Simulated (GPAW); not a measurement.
# Optical response of BeSe, part 2 of 2

Aim: the dielectric function of BeSe, and the optical constants that follow from it. The cell comes from an older database entry, whose edges can differ from later determinations, mostly by under a per cent.

GPAW 26.7.0; DFT, PBE, plane-wave PAW (GPAW data sets), scalar-relativistic, RPA, optical limit.

So far. Step 2 (Ground state): There is a gap, 2.53 eV on this mesh (points off the mesh can give less), so no carriers' term is needed.

The database entry behind the starting cell differs from later determinations by our own check (about 1.3 % short), so it need not match the best structure at ambient conditions.

## Step 4: Dielectric function, RPA

Local fields let the induced charge screen the field inside the cell, which as a rule lowers ε, most along directions where the density is uneven.

This step: DFT, PBE, plane-wave PAW (GPAW data sets), scalar-relativistic, RPA, optical limit (GPAW 26.7.0).

Contents of df.py:

```python
from gpaw.response.df import DielectricFunction

df = DielectricFunction('full.gpw', frequencies={'type': 'nonlinear', 'domega0': 0.03, 'omega2': 8},
                        ecut=60,
                        eta=0.15,
                        nbands=22,
                        txt='df.txt')
for direction in ['x']:
    df.get_dielectric_function(xc='RPA', direction=direction, filename=f'df_{direction}.csv')
```

Started as:

```console
> OMP_NUM_THREADS=1 python df.py
```

Numbers of over 12 decimals in the logs are rounded to 6 here.

What it wrote:

```text
Using integrator: PointIntegrator
NonLinearFrequencyDescriptor(from 0.000 to 49.084 eV, 463 points)
Nonperiodic BCs:  [False False False]
Using integrator: PointIntegrator
NonLinearFrequencyDescriptor(from 0.000 to 49.084 eV, 463 points)
Nonperiodic BCs:  [False False False]

Calculating chi0 body with:
    Ground state adapter containing:
    Number of spins: 1
    Number of kpoints: 1728
    Number of irreducible kpoints: 72
    Number of completely occupied states: 4
    Number of partially occupied states: 4

    Linear response parametrization:
    q_c: [0.0, 0.0, 0.0]
    Number of frequency points: 463
    Planewave cutoff: 60.0
    Number of bands: 22
    Number of planewaves: 27
    Broadening (eta): 0.15

Integrating chi0 body.

Symmetries of q_c:
    Direct symmetries (Uq -> q): 24
    Indirect symmetries (TUq -> q): 24
In total 48 allowed symmetries.

72 groups of equivalent kpoints. 95.833333% reduction.

Integral kind: spectral function

Calculating chi0 optical extensions with:
    Ground state adapter containing:
    Number of spins: 1
    Number of kpoints: 1728
    Number of irreducible kpoints: 72
    Number of completely occupied states: 4
    Number of partially occupied states: 4

    Linear response parametrization:
    Number of frequency points: 463
    Planewave cutoff: 60.0
    Number of bands: 22
    Number of planewaves: 27
    Broadening (eta): 0.15
Integrating chi0 head and wings.

Symmetries of q_c:
    Direct symmetries (Uq -> q): 24
    Indirect symmetries (TUq -> q): 24
In total 48 allowed symmetries.

72 groups of equivalent kpoints. 95.833333% reduction.

Integral kind: spectral function wings
```

Elapsed: 3.3 s, on 1 thread of Arm Neoverse V2, shared host; peak memory 0.18 GiB.

This step gave:

```
electronic dielectric constant ε∞, mean over x, y and z (by symmetry where fewer were run) : 5.664
main peak of Im epsilon, first axis                                                        : 6.296 eV
```

Values under the direct gap are tails of Lorentzian lines. The Im ε, E ∥ x by photon energy; read off at these points:

photon energy (eV), Im ε, E ∥ x and a bar:
```
      0.0        0.0 
      1.0        0.0 
      2.0        0.1 
      3.0        0.2 
      4.0        0.4 #
      5.0        3.6 ######
      6.0       13.8 #########################
      6.3       16.6 ##############################
      7.0       12.9 #######################
      8.0        6.4 ############
      9.0        5.3 ##########
     10.0        2.3 ####
     11.0        2.6 #####
     12.0        1.7 ###
     13.0        1.5 ###
     14.0        0.9 ##
     15.0        1.0 ##
     16.0        0.6 #
     17.0        0.5 #
     18.0        0.5 #
     19.0        0.5 #
     20.0        0.4 #
     21.0        0.4 #
```

Table of Re ε, E ∥ x by photon energy:

photon energy (eV), Re ε, E ∥ x and a bar from the least value:
```
      0.0        5.7 #################
      0.5        5.7 #################
      1.0        5.8 #################
      1.5        5.9 #################
      2.0        6.1 ##################
      2.5        6.4 ##################
      3.0        6.8 ###################
      3.5        7.4 ####################
      4.0        8.4 ######################
      4.5       10.2 #########################
      5.0       12.4 ##############################
      5.5       12.6 ##############################
      6.0       10.9 ###########################
      6.5        1.2 #########
      7.0        0.7 ########
      7.5       -2.9 #
      8.0       -3.5 
      8.5       -1.9 ###
      9.0       -1.9 ###
      9.5       -3.2 #
     10.0       -2.8 #
     10.5       -1.5 ####
     11.0       -1.1 #####
     11.5       -1.1 ####
     12.0       -1.6 ####
     12.5       -0.9 #####
     13.0       -0.9 #####
     13.5       -1.0 #####
     14.0       -0.7 #####
     14.5       -0.5 ######
     15.0       -0.7 #####
     15.5       -0.4 ######
     16.0       -0.3 ######
     16.5       -0.2 ######
     17.0       -0.2 ######
     17.5       -0.1 ######
     18.0       -0.1 ######
     18.5        0.0 #######
     19.0        0.1 #######
     19.5        0.0 #######
     20.0        0.1 #######
     20.5        0.2 #######
     21.0        0.1 #######
     21.5        0.2 #######
```

The loss function −Im 1/ε at q → 0, E ∥ x has structure finer than the step of the table below, so its rows give means over 1 eV, whole bins alone (the curve runs from 0 to 21.9 eV). Peaks (eV: height): 18.4: 2.39, 20.3: 2.59, 21.1: 2.62, 21.8: 2.76.

Values under the direct gap are tails of Lorentzian lines. Table of loss function −Im 1/ε at q → 0, E ∥ x by energy loss; means over each step:

```
energy loss (eV)  loss function −Im 1/ε at q → 0, E ∥ x
               1                                 9.4e-4
               2                                0.00197
               3                                0.00328
               4                                0.00560
               5                                 0.0213
               6                                 0.0478
               7                                 0.0823
               8                                  0.133
               9                                  0.164
              10                                  0.191
              11                                  0.355
              12                                  0.355
              13                                  0.498
              14                                  0.679
              15                                  0.775
              16                                   1.32
              17                                   1.60
              18                                   2.08
              19                                   2.09
              20                                   2.43
              21                                   2.37
```

The refractive index n and extinction k by photon energy:

```
photon energy (eV)      n        k
                 0   2.38        0
                 1   2.40  0.00647
                 2   2.47   0.0148
                 3   2.61   0.0289
                 4   2.90   0.0653
                 5   3.55    0.503
                 6   3.77     1.82
                 7   2.61     2.48
                 8   1.38     2.33
                 9   1.36     1.94
                10  0.648     1.80
                11  0.929     1.39
                12  0.605     1.39
                13  0.652     1.16
                14  0.470    0.969
                15  0.500    0.982
                16  0.444    0.705
                17  0.423    0.643
                18  0.459    0.521
                19  0.554    0.436
                20  0.502    0.386
                21  0.505    0.347
```

The reflectivity at normal incidence, E ∥ x has structure finer than the step of the table below, so its rows give means over 0.5 eV, whole bins alone (the curve runs from 0 to 21.9 eV). Peaks (eV: height): 7.32: 51.7, 9.89: 57.7, 12.02: 46.5, 13.60: 41.1, 15.25: 44.9.

The reflectivity at normal incidence, E ∥ x by photon energy; means over each step:

```
photon energy (eV)  reflectivity at normal incidence, E ∥ x (%)
               0.5                                         16.7
               1.0                                         17.0
               1.5                                         17.4
               2.0                                         18.0
               2.5                                         18.8
               3.0                                         19.9
               3.5                                         21.5
               4.0                                         23.8
               4.5                                         27.5
               5.0                                         32.3
               5.5                                         36.5
               6.0                                         42.1
               6.5                                         44.9
               7.0                                         45.8
               7.5                                         48.7
               8.0                                         48.6
               8.5                                         41.1
               9.0                                         41.9
               9.5                                         50.6
              10.0                                         56.0
              10.5                                         44.5
              11.0                                         34.8
              11.5                                         38.4
              12.0                                         45.2
              12.5                                         39.7
              13.0                                         36.7
              13.5                                         40.5
              14.0                                         38.3
              14.5                                         31.5
              15.0                                         38.1
              15.5                                         38.6
              16.0                                         30.4
              16.5                                         26.3
              17.0                                         29.1
              17.5                                         24.0
              18.0                                         23.7
              18.5                                         19.4
              19.0                                         15.5
              19.5                                         18.4
              20.0                                         16.8
              20.5                                         13.9
              21.0                                         14.7
              21.5                                         13.5
```

Optical constants at common wavelengths, from n + ik = √ε:

```
wavelength (nm)     n      k  R (%)     1/α
           1064  2.41  0.008   17.1   11 µm
            532  2.51  0.018   18.5  2.3 µm
            450  2.57  0.024   19.3  1.5 µm
            405  2.62  0.030   20.1  1.1 µm
            365  2.70  0.038   21.1  755 nm
            308  2.91  0.067   23.9  366 nm
            193  2.90  2.576   46.9  6.0 nm
```

Below the direct gap, k and the depth come from the tails of the Lorentzian lines, not from transitions.

Rows near the edge hang on the gap, which this functional as a rule makes too small, and phonon-assisted absorption is left out.

## Step 5: Results

| Quantity | Value |
| --- | --- |
| electronic dielectric constant ε∞, mean over x, y and z (by symmetry where fewer were run) (RPA) | 5.66 |
| main peak of Im epsilon, first axis | 6.30 eV |

In words: At this level (PBE, RPA) BeSe has ε∞ = 5.66 and n = 2.39 at 1550 nm, and Im ε peaks at 6.3 eV. On the mesh the gap is 2.53 eV and the least direct gap 4.70 eV, so on this mesh the band edges lie at different points. Local fields change the static value along x from 6.44 to 5.66 (-12 %). Distinct maxima of Im ε, read by a parabola through the highest points, lie at 6.30 eV (17), 7.06 eV (13) and 11.02 eV (2.6). Excitons and phonon-assisted transitions are missing; PBE gaps are as a rule too small, which pulls the onset down and ε∞ up. The sum runs over mesh points, so small or evenly spaced maxima can still be ripples of the mesh.

[Machine, clock and banner lines and Python warnings are left out of the logs.]

[Logs are printed without paths, hosts, clocks, repeated set-up lines and the standing remarks that a program may print on its own settings, such as how far it seeks lower states.]

[Hosts, paths, dates, database ids (printed as entryN), source tags and the programs' standing remarks are cut or masked in the printed files.]
